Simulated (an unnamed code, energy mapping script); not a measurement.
## BaCo2As2: exchange couplings from total energies

How strongly do the moments of BaCo2As2 couple under PBE? The plan is to run several orders and fit a Heisenberg model.

Method: PBE; plane waves, collinear spin, no spin–orbit coupling, in the unnamed code.

### 1. The starting structure

Symmetry: I4/mmm, No. 139, tetragonal system. Conventional cell: a = 4.002 Å, b = 4.002 Å, c = 12.391 Å, α = 90.00°, β = 90.00°, γ = 90.00°. Ba has 8 As at 3.43 Å and 8 Co at 3.69 Å nearest. Co has 4 As at 2.31 Å and 4 Co at 2.83 Å and 4 Ba at 3.69 Å nearest. Nearest to As lie 4 Co at 2.31 Å and 4 Ba at 3.43 Å. Farther neighbours are not listed.

The cell comes from a database of computed structures, and need not be the one that the compound takes in experiment.

A plain semilocal functional is the cheapest rung. It tends to spread open shells too far.

### 2. Probe run

One run in the crystal's own cell, under PBE with U = 3.15 eV on Co d, ortho-atomic projectors, shows which elements keep a moment. Transition or f elements with 0.3 μB or more enter the spin model; moments induced on other atoms do not.

input.yaml reads:

```yaml
crystal:
  lattice:
    - [-2.000967843, 2.000967843, 6.195605627]
    - [2.000967843, -2.000967843, 6.195605627]
    - [2.000967843, 2.000967843, -6.195605627]
  atoms:
    - { symbol: Ba, position: [0.0, 0.0, 0.0] }
    - { symbol: Co, position: [0.75, 0.25, 0.5], spin: 2.0 }
    - { symbol: Co, position: [0.25, 0.75, 0.5], spin: 2.0 }
    - { symbol: As, position: [0.65708188, 0.65708188, 0.0] }
    - { symbol: As, position: [0.34291812, 0.34291812, 0.0] }
magnetization:
  spin_polarized: true
kpoints:
  mp_grid: { grid: [11, 11, 11] }
hamiltonian:
  xc: pbe
  hubbard:
    sites: [{ species: Co, l: d, u_eff: 3.15 }]
    projectors: ortho-atomic
scf:
  occupations: { method: fermi_dirac, width: 0.1 }
output:
  eigenvalues: true
```

Launch:

```bash
> dft run input.yaml --threads 4 --pin off --max-ram 8192MiB --backend cpu --events-out ev --progress --plain --runs-dir out
```

Numbers of over 12 decimals in the logs are rounded to 6 here.

The log of the run:

```text
basis.fft_grid_basis auto: the FFT boxes are laid along the combinations [[1, 0, 1], [0, 1, 1], [0, 0, 1]] of the cell's own vectors, 4.002, 4.002 and 6.811 Å long. The dense box has 27×27×48 points. Along the cell's own vectors, as sized, it would have 48×48×48, 3.16 times as many. Of the 16 symmetry operations that the crystal satisfies within crystal.symmetry.tolerance (time reversal apart; of a slab, those that k [...]
Engine: dft, aarch64-unknown-linux-gnu
Pseudopotentials: kind: paw
Pseudopotential: Ba, paw, valence charge 10, recommended cutoff 420 eV (normal), Ba.paw
Pseudopotential: Co, paw, valence charge 17, recommended cutoff 420 eV (normal), Co.paw
Pseudopotential: As, paw, valence charge 15, recommended cutoff 420 eV (normal), As.paw
Functional definition: PBE
  parameter kappa = 0.804
  parameter beta = 0.066725
  exchange = pbe_x(kappa = kappa, mu = beta*pi^2/3)
  correlation = pbe_c(beta = beta)
Crystal: 5 atoms, lattice volume = 99.226 Å³
Basis set: ecut = 420 eV, 1953 PW (Γ), FFT grids on a1+a3, a2+a3, a3
Bands: 47, of which v1, the nominal top of the filled ones, is band 37 counted from 1 (36 counted from 0)
Symmetry: 16 space group operations
Space group: I4/mmm (ITA 139), of the structure as read, at distance tolerance 4.6e-5 Å
Magnetic group: BNS 139.531 (UNI 1191), of the structure as read, at distance tolerance 4.6e-5 Å
k-points: 126 of 1331
Non-local potential: Ba, projectors of the file, l = 0: 3, l = 1: 2, l = 2: 2, l = 3: 2
Non-local potential: Co, projectors of the file, l = 0: 3, l = 1: 2, l = 2: 3, l = 3: 1
Non-local potential: As, projectors of the file, l = 0: 2, l = 1: 2, l = 2: 3, l = 3: 1
PAW form: soft (Blöchl's): semilocal exchange-correlation on the pseudo side does not see the compensation charge
PAW one-centre angular grid: Ba, 194 points (default); XC on 64 Gauss nodes
PAW one-centre angular grid: Co, 590 points (default); XC on 64 Gauss nodes
PAW one-centre angular grid: As, 590 points (default); XC on 64 Gauss nodes
Initial density: superposition of atomic densities (chi_scale 0.1, normalization cell, long waves kept (reshape's long-wave potential 0.02 eV rms))
Starting moments: Σ|m| = 4 μB on 2 of 5 sites
Initial wavefunctions: pseudopotential atomic-orbital guess
Functional: x = pbe(κ = 0.804, μ = 0.219515), c = pbe(β = 0.066725)
SCF iter   1: F=—  HF=-25913.916491 eV  |F-HF|=—  |Δ(HF+E_count)|=         —  Δρ=1.08e-1 (↑2.84e-2 ↓1.08e-1)  dr2=1.56e1  dr2_m=2.17e0  M=1.983 μB ∫|m|=2.300 μB  β_m=0.30  ethr=3.10e-3  ⟨swp⟩=9.3  Hψ=58130  notcnv=0  defer=53
preconditioner: auto → Kerker (q_TF=auto, 2.598 Å⁻¹)  [metal: Δε(μ)=0.012 eV  Ē_g=8.984 eV  σ=0.100 eV  W_gap=0.03  n_scr=32 (ndim 8)  ℏωp=22.4 eV  f_vac=0.000  D(μ)=2.47/eV (n_scr^D=12)]
[...]
spin-set hold released at iteration 15 (site moments' squared step at or under half its running peak, from the soft ceiling on): the magnetisation degrees of freedom join the quasi-Newton model from the next iteration; the mixer history was flushed
[...]
SCF 1 converged in 27 iterations: F = -25912.760927 eV  dr2 = 1.38e-9
[...]
Bands: 48, of which v1, the nominal top of the filled ones, is band 37 counted from 1 (36 counted from 0)
Symmetry: 1 space group operations
k-points: 666 of 1331 (time reversal used)
Starting moments: Σ|m| = 6 μB on 2 of 5 sites
[...]
spin=Collinear: Kerker preconditioning applied to the charge; magnetization (m = ρ↑ − ρ↓) channel mixes plain (no charge-response kernel on spin).
[...]
Step cancelled. What follows is not a result of the run: it is the report of the last solve that finished, which converged after 27 SCF iterations.
an eigenvalue changed by more than its tolerance at an iteration that met the thresholds in force, so the SCF went on 1 time: the last check found none over its tolerance
Magnetization: 1.2481 μB (37.6240 up, 36.3760 down)
Absolute magnetization: 1.5474 μB (∫|ρ↑−ρ↓|, with the PAW one-centre terms)
Spin contamination: 0.1366 ħ² per cell (⟨S²⟩ above its minimum at these occupations)
Per-site moments (μB) at R_I (Å): [(0.00595442, 1.416765), (0.673293, 0.952287), (0.673293, 0.952287), (-0.014643, 0.952287), (-0.014643, 0.952287)]
Free energy (F): -25912.760927 eV
Harris-Foulkes:  -25912.760927 eV  (|F-HF|=1.15e-9)
Internal energy: -25912.675724 eV  (E = F + TS)
E sigma→0 (E₀):  -25912.718325 eV
Entropy (-TS):   -0.085203 eV (-17.041 meV/atom)
Fermi energy:    12.533470 eV
--- Per-component energies (eV) ---
  E_band       = -1089.457836
  E_kinetic    = 1290.498339
  E_local      = -13932.042425  (includes V_loc(G=0)·N_el)
  E_nonlocal   = -357.816107
  E_hartree    = 6603.267912
  E_xc         = -645.804628
  E_vxc        = -706.519047  (∫ρ·V_xc dr)
  E_hubbard    = 4.241515  (on-site DFT+U / exact-exchange correction)
  E_vhub       = -17.176252  (the Hubbard potential's part of the band-sum identity)
  E_paw        = -11940.226341  (= ΣΔE_a)
  E_vpaw       = -572.933745  (= ΣTr[D̂ρ^β])
  E_aug_tail   = 0.000219  (compensation charges beyond the density's cutoff)
  E_ewald      = -6934.794207
  E_smearing   = -0.085203  (= −TS)
  E_closure    = -0.000000  (closes the sum)
  Σ components = -25912.760927   (vs F -25912.760927, Δ=0.00e0)
--- Band table (eV; the first three rows and the last of 252) ---
  k-point 0 ↑: bands = [... 33 lower, 10.9883, 11.0751, 11.5702, 11.5702, 12.9728, 14.7995, 14.7995, 15.4147, ... 6 higher]
  k-point 1 ↑: bands = [... 33 lower, 11.0015, 11.0280, 11.4581, 11.6098, 12.9962, 14.0278, 14.9550, 15.1254, ... 6 higher]
  k-point 2 ↑: bands = [... 33 lower, 10.8348, 11.0384, 11.1832, 11.6400, 12.9566, 13.2824, 14.6758, 15.4334, ... 6 higher]
  k-point 125 ↓: bands = [... 33 lower, 11.8652, 12.1390, 12.3882, 12.6272, 13.7493, 13.9565, 14.5980, 14.8496, ... 6 higher]
End of that report.
Error: SIGTERM received: cancelled by the caller after 20 completed SCF iterations
```

The job ended after 6.8 min (4 threads of Arm Neoverse V2, shared host; peak memory 6.4 GiB).

The column dr2 measures how far the density is from self-consistency, as an energy; F and HF (Harris–Foulkes) agree once it is small.

The run was stopped unfinished when the time set aside for it ran out, so what it printed is not taken as a result.

### 3. Run 1 (parallel; cell A, 5 atoms)

Each cell gets its own parallel run on the same mesh, so that most of the mesh error cancels in the differences.

input.yaml reads:

```yaml
crystal:
  lattice:
    - [0.0, -4.001935686, 0.0]
    - [4.001935686, 0.0, 0.0]
    - [-2.000967843, 2.000967843, 6.195605627]
  atoms:
    - { symbol: Ba, position: [0.0, 0.0, 0.0] }
    - { symbol: Co, position: [0.75, 0.25, 0.5], spin: 2.0 }
    - { symbol: Co, position: [0.25, 0.75, 0.5], spin: 2.0 }
    - { symbol: As, position: [0.65708188, 0.65708188, 0.31416376] }
    - { symbol: As, position: [0.34291812, 0.34291812, 0.68583624] }
magnetization:
  spin_polarized: true
kpoints:
  mp_grid: { grid: [8, 8, 8] }
hamiltonian:
  xc: pbe
scf:
  occupations: { method: fermi_dirac, width: 0.1 }
output:
  eigenvalues: true
  write_density: true
  write_potential: true
  elf: true
  volumetric_format: npy
```

The log of the run:

```text
[...]
Crystal: 5 atoms, lattice volume = 99.226 Å³
Basis set: ecut = 420 eV, 1953 PW (Γ)
Bands: 47, of which v1, the nominal top of the filled ones, is band 37 counted from 1 (36 counted from 0)
Symmetry: 16 space group operations
[...]
k-points: 59 of 512
[...]
Starting moments: Σ|m| = 4 μB on 2 of 5 sites
[...]
SCF iter   1: F=—  HF=-25916.040089 eV  |F-HF|=—  |Δ(HF+E_count)|=         —  Δρ=6.88e-2 (↑6.88e-2 ↓4.07e-2)  dr2=6.53e0  dr2_m=2.27e0  M=2.113 μB ∫|m|=2.410 μB  β_m=0.30  ethr=3.10e-3  ⟨swp⟩=9.0  Hψ=26998  notcnv=0  defer=26
[...]
SCF iter  14: F=-25917.252368 eV  HF=-25917.252368 eV  |F-HF|=2.88e-8  |Δ(HF+E_count)|=   2.27e-9  Δρ=3.09e-6 (↑2.58e-6 ↓3.09e-6)  dr2=3.11e-8  dr2_m=6.20e-11  M=1.029 μB ∫|m|=1.120 μB  ethr=9.66e-11  ⟨swp⟩=10.6  Hψ=20776  notcnv=0
SCF 1 converged in 14 iterations: F = -25917.252368 eV  dr2 = 3.11e-8
[...]
the search or the solves at the SCF's close seem to have found levels that the self-consistency loop had missed (the run counts 1). By its estimate they hold under 1e-12 electrons; where the run keeps them, the occupations were computed again with them
SCF converged after 14 iterations
Magnetization: 1.0288 μB (37.5144 up, 36.4856 down)
Absolute magnetization: 1.1208 μB (∫|ρ↑−ρ↓|, with the PAW one-centre terms)
[...]
Per-site moments (μB) at R_I (Å): [(0.010631, 1.416765), (0.501744, 0.952287), (0.501744, 0.952287), (0.000708353, 0.952287), (0.000708353, 0.952287)]
Free energy (F): -25917.252368 eV
[...]
Internal energy: -25917.135537 eV  (E = F + TS)
E sigma→0 (E₀):  -25917.193953 eV
Entropy (-TS):   -0.116832 eV (-23.366 meV/atom)
Fermi energy:    12.773414 eV
[...]
--- Band table (eV; the first three rows and the last of 118) ---
  k-point 0 ↑: bands = [... 33 lower, 11.6276, 11.9262, 11.9262, 11.9341, 13.0736, 14.9310, 14.9310, 15.5532, ... 6 higher]
  k-point 1 ↑: bands = [... 33 lower, 11.6283, 11.9341, 11.9482, 11.9482, 13.1422, 14.8507, 14.9048, 14.9048, ... 6 higher]
  k-point 2 ↑: bands = [... 33 lower, 11.6295, 11.9341, 12.0043, 12.0043, 13.3000, 13.9146, 14.8338, 14.8338, ... 6 higher]
  k-point 58 ↓: bands = [... 33 lower, 11.5537, 11.8414, 11.8414, 11.9447, 11.9448, 13.1166, 13.1166, 16.6546, ... 6 higher]
```

Elapsed: 18 s, on 4 threads; peak memory 0.72 GiB; 62 s of CPU time.

Spin moment in the sphere by atom:

```tsv
atom	spin moment in the sphere (μB)
Ba1	0.011
Co2	0.502
Co3	0.502
As4	0.001
As5	0.001
```

The run ends ferromagnetic.

Spin density in the ac plane of the conventional cell at fractional y = 0.000, with atoms of Ba and Co and As within 0.2 Å of it.

Values in e/Å³, 24 rows by 14 columns, each cell a mean:
```
0.0 0.0 0.0 0.0 0.0 0.0 0.0 0.0 0.0 0.0 0.0 0.0 0.0 0.0
0.0 0.0 0.0 0.0 0.0 0.0 0.0 0.0 0.0 0.0 0.0 0.0 0.0 0.0
0.0 0.0 0.0 0.0 0.0 0.0 0.0 0.0 0.0 0.0 0.0 0.0 0.0 0.0
0.0 0.0 0.0 0.0 0.0 0.0 0.0 0.0 0.0 0.0 0.0 0.0 0.0 0.0
0.0 0.0 0.0 0.0 0.0 0.0 0.1 0.1 0.0 0.0 0.0 0.0 0.0 0.0
0.0 0.0 0.0 0.0 0.0 0.1 0.8 1.2 0.4 0.0 0.0 0.0 0.0 0.0
0.0 0.0 0.0 0.0 0.0 0.1 0.4 0.6 0.2 0.0 0.0 0.0 0.0 0.0
0.0 0.0 0.0 0.0 0.0 0.0 0.0 0.0 0.0 0.0 0.0 0.0 0.0 0.0
0.0 0.0 0.0 0.0 0.0 0.0 0.0 0.0 0.0 0.0 0.0 0.0 0.0 0.0
0.0 0.0 0.0 0.0 0.0 0.0 0.0 0.0 0.0 0.0 0.0 0.0 0.0 0.0
0.0 0.0 0.0 0.0 0.0 0.0 0.0 0.0 0.0 0.0 0.0 0.0 0.0 0.0
0.0 0.0 0.0 0.0 0.0 0.0 0.0 0.0 0.0 0.0 0.0 0.0 0.0 0.0
0.0 0.0 0.0 0.0 0.0 0.0 0.0 0.0 0.0 0.0 0.0 0.0 0.0 0.0
0.0 0.0 0.0 0.0 0.0 0.0 0.0 0.0 0.0 0.0 0.0 0.0 0.0 0.0
0.0 0.0 0.0 0.0 0.0 0.0 0.0 0.0 0.0 0.0 0.0 0.0 0.0 0.0
0.0 0.0 0.0 0.0 0.0 0.0 0.0 0.0 0.0 0.0 0.0 0.0 0.0 0.0
0.0 0.0 0.0 0.0 0.0 0.0 0.1 0.1 0.0 0.0 0.0 0.0 0.0 0.0
0.0 0.0 0.0 0.0 0.0 0.1 0.8 1.2 0.4 0.0 0.0 0.0 0.0 0.0
0.0 0.0 0.0 0.0 0.0 0.1 0.4 0.6 0.2 0.0 0.0 0.0 0.0 0.0
0.0 0.0 0.0 0.0 0.0 0.0 0.0 0.0 0.0 0.0 0.0 0.0 0.0 0.0
0.0 0.0 0.0 0.0 0.0 0.0 0.0 0.0 0.0 0.0 0.0 0.0 0.0 0.0
0.0 0.0 0.0 0.0 0.0 0.0 0.0 0.0 0.0 0.0 0.0 0.0 0.0 0.0
0.0 0.0 0.0 0.0 0.0 0.0 0.0 0.0 0.0 0.0 0.0 0.0 0.0 0.0
0.0 0.0 0.0 0.0 0.0 0.0 0.0 0.0 0.0 0.0 0.0 0.0 0.0 0.0
```
Columns run along a (4.0 Å), rows up along c (12.4 Å), edges of the conventional cell, whose origin can differ from the input's. Atoms in or near the plane, at fractional coordinates: Ba at (0.00, 0.00), Co at (0.50, 0.75), Co at (0.50, 0.25), As at (0.00, 0.66), As at (0.00, 0.34).

ELF in the ac plane of the conventional cell at fractional y = 0.000, with atoms of Ba and Co and As within 0.2 Å of it. It is the smooth field of the valence electrons, not physical close to the nuclei.

Values, 24 rows by 14 columns, each cell a mean:
```
0.25 0.49 0.79 0.83 0.55 0.19 0.04 0.03 0.07 0.31 0.71 0.85 0.70 0.36
0.83 0.82 0.74 0.51 0.21 0.09 0.08 0.09 0.07 0.11 0.32 0.63 0.79 0.83
0.36 0.30 0.20 0.11 0.11 0.15 0.20 0.22 0.19 0.13 0.09 0.13 0.23 0.33
0.06 0.07 0.09 0.14 0.18 0.21 0.22 0.22 0.21 0.20 0.17 0.12 0.08 0.06
0.16 0.17 0.18 0.16 0.16 0.22 0.31 0.35 0.27 0.18 0.16 0.18 0.18 0.17
0.39 0.38 0.32 0.20 0.21 0.50 0.83 0.90 0.71 0.35 0.17 0.25 0.36 0.39
0.49 0.53 0.53 0.38 0.25 0.40 0.68 0.76 0.58 0.31 0.28 0.47 0.54 0.51
0.24 0.34 0.53 0.58 0.41 0.25 0.23 0.24 0.23 0.30 0.49 0.58 0.45 0.27
0.25 0.35 0.55 0.63 0.56 0.39 0.27 0.25 0.31 0.46 0.61 0.62 0.48 0.28
0.63 0.66 0.69 0.66 0.53 0.34 0.22 0.19 0.25 0.41 0.60 0.69 0.69 0.65
0.70 0.68 0.62 0.47 0.27 0.14 0.07 0.06 0.09 0.18 0.35 0.54 0.65 0.70
0.31 0.28 0.23 0.15 0.08 0.04 0.03 0.02 0.03 0.05 0.10 0.19 0.26 0.30
0.44 0.41 0.34 0.22 0.11 0.05 0.03 0.03 0.04 0.07 0.15 0.28 0.37 0.43
0.74 0.73 0.69 0.58 0.37 0.20 0.11 0.09 0.14 0.26 0.46 0.63 0.71 0.73
0.50 0.58 0.66 0.66 0.56 0.39 0.26 0.23 0.30 0.46 0.62 0.67 0.63 0.53
0.21 0.28 0.52 0.62 0.53 0.35 0.24 0.22 0.27 0.42 0.59 0.60 0.42 0.22
0.32 0.42 0.55 0.53 0.34 0.26 0.32 0.35 0.28 0.26 0.42 0.57 0.51 0.36
0.50 0.51 0.48 0.31 0.24 0.49 0.83 0.90 0.71 0.36 0.23 0.39 0.50 0.51
0.31 0.30 0.26 0.17 0.19 0.40 0.68 0.76 0.58 0.29 0.16 0.21 0.28 0.31
0.11 0.13 0.15 0.17 0.17 0.18 0.22 0.24 0.21 0.17 0.17 0.16 0.14 0.12
0.07 0.07 0.08 0.11 0.17 0.21 0.23 0.24 0.23 0.19 0.14 0.09 0.07 0.07
0.58 0.51 0.36 0.17 0.09 0.11 0.16 0.18 0.14 0.10 0.12 0.26 0.43 0.55
0.75 0.81 0.82 0.66 0.32 0.10 0.06 0.06 0.06 0.17 0.48 0.75 0.82 0.78
0.08 0.31 0.74 0.85 0.62 0.22 0.04 0.02 0.09 0.37 0.76 0.84 0.58 0.17
```
Columns run along a (4.0 Å), rows up along c (12.4 Å), edges of the conventional cell, whose origin can differ from the input's. Atoms in or near the plane, at fractional coordinates: Ba at (0.00, 0.00), Co at (0.50, 0.75), Co at (0.50, 0.25), As at (0.00, 0.66), As at (0.00, 0.34).

### 4. Run 2 (compensated +−; cell A, 5 atoms)

Reversing part of the moments probes the couplings between the two sets.

Edit input.yaml of step 3 so:

```diff
@@ -8,3 +8,3 @@
     - { symbol: Co, position: [0.75, 0.25, 0.5], spin: 2.0 }
-    - { symbol: Co, position: [0.25, 0.75, 0.5], spin: 2.0 }
+    - { symbol: Co, position: [0.25, 0.75, 0.5], spin: -2.0 }
     - { symbol: As, position: [0.65708188, 0.65708188, 0.31416376] }
```

The log of the run:

```text
[...]
Crystal: 5 atoms, lattice volume = 99.226 Å³
Basis set: ecut = 420 eV, 1953 PW (Γ)
Bands: 47, of which v1, the nominal top of the filled ones, is band 37 counted from 1 (36 counted from 0)
Symmetry: 8 space group operations
[...]
k-points: 59 of 512 (time reversal used)
[...]
Starting moments: Σ|m| = 4 μB on 2 of 5 sites
Starting magnetic order: antiferromagnet; an inversion exchanges its spin sublattices: spin-degenerate at every k-point
[...]
SCF iter   1: F=—  HF=-25916.139278 eV  |F-HF|=—  |Δ(HF+E_count)|=         —  Δρ=6.05e-2 (↑6.05e-2 ↓6.05e-2)  dr2=7.27e0  dr2_m=2.57e0  M=-0.000 μB ∫|m|=2.285 μB  β_m=0.30  ethr=3.10e-3  ⟨swp⟩=8.4  Hψ=26836  notcnv=0  defer=74
[...]
SCF iter  24: F=-25917.252368 eV  HF=-25917.252368 eV  |F-HF|=1.03e-9  |Δ(HF+E_count)|=  1.60e-10  Δρ=6.36e-7 (↑6.36e-7 ↓4.95e-7)  dr2=1.24e-9  dr2_m=1.03e-11  M=-1.029 μB ∫|m|=1.120 μB  ethr=1.92e-11  ⟨swp⟩=10.8  Hψ=21673  notcnv=0
SCF 1 converged in 24 iterations: F = -25917.252368 eV  dr2 = 1.24e-9
[...]
at 1 of the mixer's solves, the last at iteration 11, it left a direction of its history that read negative out of its fit and stepped the other way along it
[...]
WARN: the starting moments were not kept: 1 of 2 ended reversed and 1 kept their direction, counting a site from 0.1 of the cell's largest site moment. The largest reversed, site 1 (counted from 0, in the order of the report's site_moments_mub), started with +2.0 μB and closes at -5.0e-1 μB in its sphere. The starting moments cancel, and the net magnetisation is 1.1e0 μB in size, over 0.1 of its absolute magnetisatio [...]
SCF converged after 24 iterations
Magnetization: -1.0288 μB (36.4856 up, 37.5144 down)
Absolute magnetization: 1.1208 μB (∫|ρ↑−ρ↓|, with the PAW one-centre terms)
[...]
Per-site moments (μB) at R_I (Å): [(-0.010630, 1.416765), (-0.501745, 0.952287), (-0.501748, 0.952287), (-0.000708764, 0.952287), (-0.000708764, 0.952287)]
Free energy (F): -25917.252368 eV
[...]
Internal energy: -25917.135539 eV  (E = F + TS)
E sigma→0 (E₀):  -25917.193953 eV
Entropy (-TS):   -0.116830 eV (-23.366 meV/atom)
Fermi energy:    12.773373 eV
[...]
--- Band table (eV; the first three rows and the last of 118) ---
  k-point 0 ↑: bands = [... 33 lower, 11.9288, 12.2400, 12.2400, 12.9256, 13.1148, 15.1227, 15.1227, 15.6590, ... 6 higher]
  k-point 1 ↑: bands = [... 33 lower, 11.9305, 12.2609, 12.2609, 12.9256, 13.2114, 14.9342, 15.0987, 15.0987, ... 6 higher]
  k-point 2 ↑: bands = [... 33 lower, 11.9322, 12.3141, 12.3141, 12.9256, 13.4259, 14.0211, 15.0320, 15.0320, ... 6 higher]
  k-point 58 ↓: bands = [... 33 lower, 11.3787, 11.5634, 11.5636, 11.6279, 11.6279, 12.3396, 12.3396, 16.5829, ... 6 higher]
```

Elapsed: 41 s, on 4 threads; peak memory 0.71 GiB.

Spin moment in the sphere by atom:

```tsv
atom	spin moment in the sphere (μB)
Ba1	-0.011
Co2	-0.502
Co3	-0.502
As4	-0.001
As5	-0.001
```

The run ends ferromagnetic, not as typed: a moment turned or collapsed in the SCF or in the program's search for a lower state.

Spin density in the ac plane of the conventional cell at fractional y = 0.000, with atoms of Ba and Co and As within 0.2 Å of it.

Ten even steps from '_' (-1.2 e/Å³) to '@' (0.0 e/Å³), each cell a mean:
```
@@@@@@@@@@@@@@@@@@@@@@@@@@@@
@@@@@@@@@@@@@@@@@@@@@@@@@@@@
@@@@@@@@@@@@@@@@@@@@@@@@@@@@
@@@@@@@@@@@@@@@@@@@@@@@@@@@@
@@@@@@@@@@@@@@@@@@@@@@@@@@@@
@@@@@@@@@@%%--__**@@@@@@@@@@
@@@@@@@@@@@@**==##@@@@@@@@@@
@@@@@@@@@@@@@@@@@@@@@@@@@@@@
@@@@@@@@@@@@@@@@@@@@@@@@@@@@
@@@@@@@@@@@@@@@@@@@@@@@@@@@@
@@@@@@@@@@@@@@@@@@@@@@@@@@@@
@@@@@@@@@@@@@@@@@@@@@@@@@@@@
@@@@@@@@@@@@@@@@@@@@@@@@@@@@
@@@@@@@@@@@@@@@@@@@@@@@@@@@@
@@@@@@@@@@@@@@@@@@@@@@@@@@@@
@@@@@@@@@@@@@@@@@@@@@@@@@@@@
@@@@@@@@@@@@@@@@@@@@@@@@@@@@
@@@@@@@@@@%%--__**@@@@@@@@@@
@@@@@@@@@@@@**==##@@@@@@@@@@
@@@@@@@@@@@@@@@@@@@@@@@@@@@@
@@@@@@@@@@@@@@@@@@@@@@@@@@@@
@@@@@@@@@@@@@@@@@@@@@@@@@@@@
@@@@@@@@@@@@@@@@@@@@@@@@@@@@
@@@@@@@@@@@@@@@@@@@@@@@@@@@@
```
Columns run along a (4.0 Å), rows up along c (12.4 Å), edges of the conventional cell, whose origin can differ from the input's. Atoms in or near the plane, at fractional coordinates: Ba at (0.00, 0.00), Co at (0.50, 0.75), Co at (0.50, 0.25), As at (0.00, 0.66), As at (0.00, 0.34).

ELF in the ac plane of the conventional cell at fractional y = 0.000, with atoms of Ba and Co and As within 0.2 Å of it. It is the smooth field of the valence electrons, not physical close to the nuclei.

Ten even steps from '0' (0.02) to '9' (0.90), each cell a mean:
```
25896100037973
99852000003689
33110122110123
00011222221100
11111233211111
44312599731234
55542478632555
23564222235642
23566422346652
67775321246777
77652100013577
32210000000123
44321000001244
88763100125678
56776422346765
22565322246642
34553233224653
55532599732455
33211478631223
11111122211111
00011222211000
65310111101246
88973000015898
03896200038961
```
Columns run along a (4.0 Å), rows up along c (12.4 Å), edges of the conventional cell, whose origin can differ from the input's. Atoms in or near the plane, at fractional coordinates: Ba at (0.00, 0.00), Co at (0.50, 0.75), Co at (0.50, 0.25), As at (0.00, 0.66), As at (0.00, 0.34).

(Continued in part 2 of 2.)

[Logs and program files are shortened in this print: banners, set-up blocks, solver, clock and traceback lines can be left out without a mark of their own.]

[Logs are printed without paths, hosts, clocks, repeated set-up lines and the standing remarks that a program may print on its own settings, such as how far it seeks lower states.]

[Hosts, paths, dates, database ids (printed as entryN), source tags and the programs' standing remarks are cut or masked in the printed files.]

[Where a cell is said to come from a database of computed structures, the database is the Materials Project.]
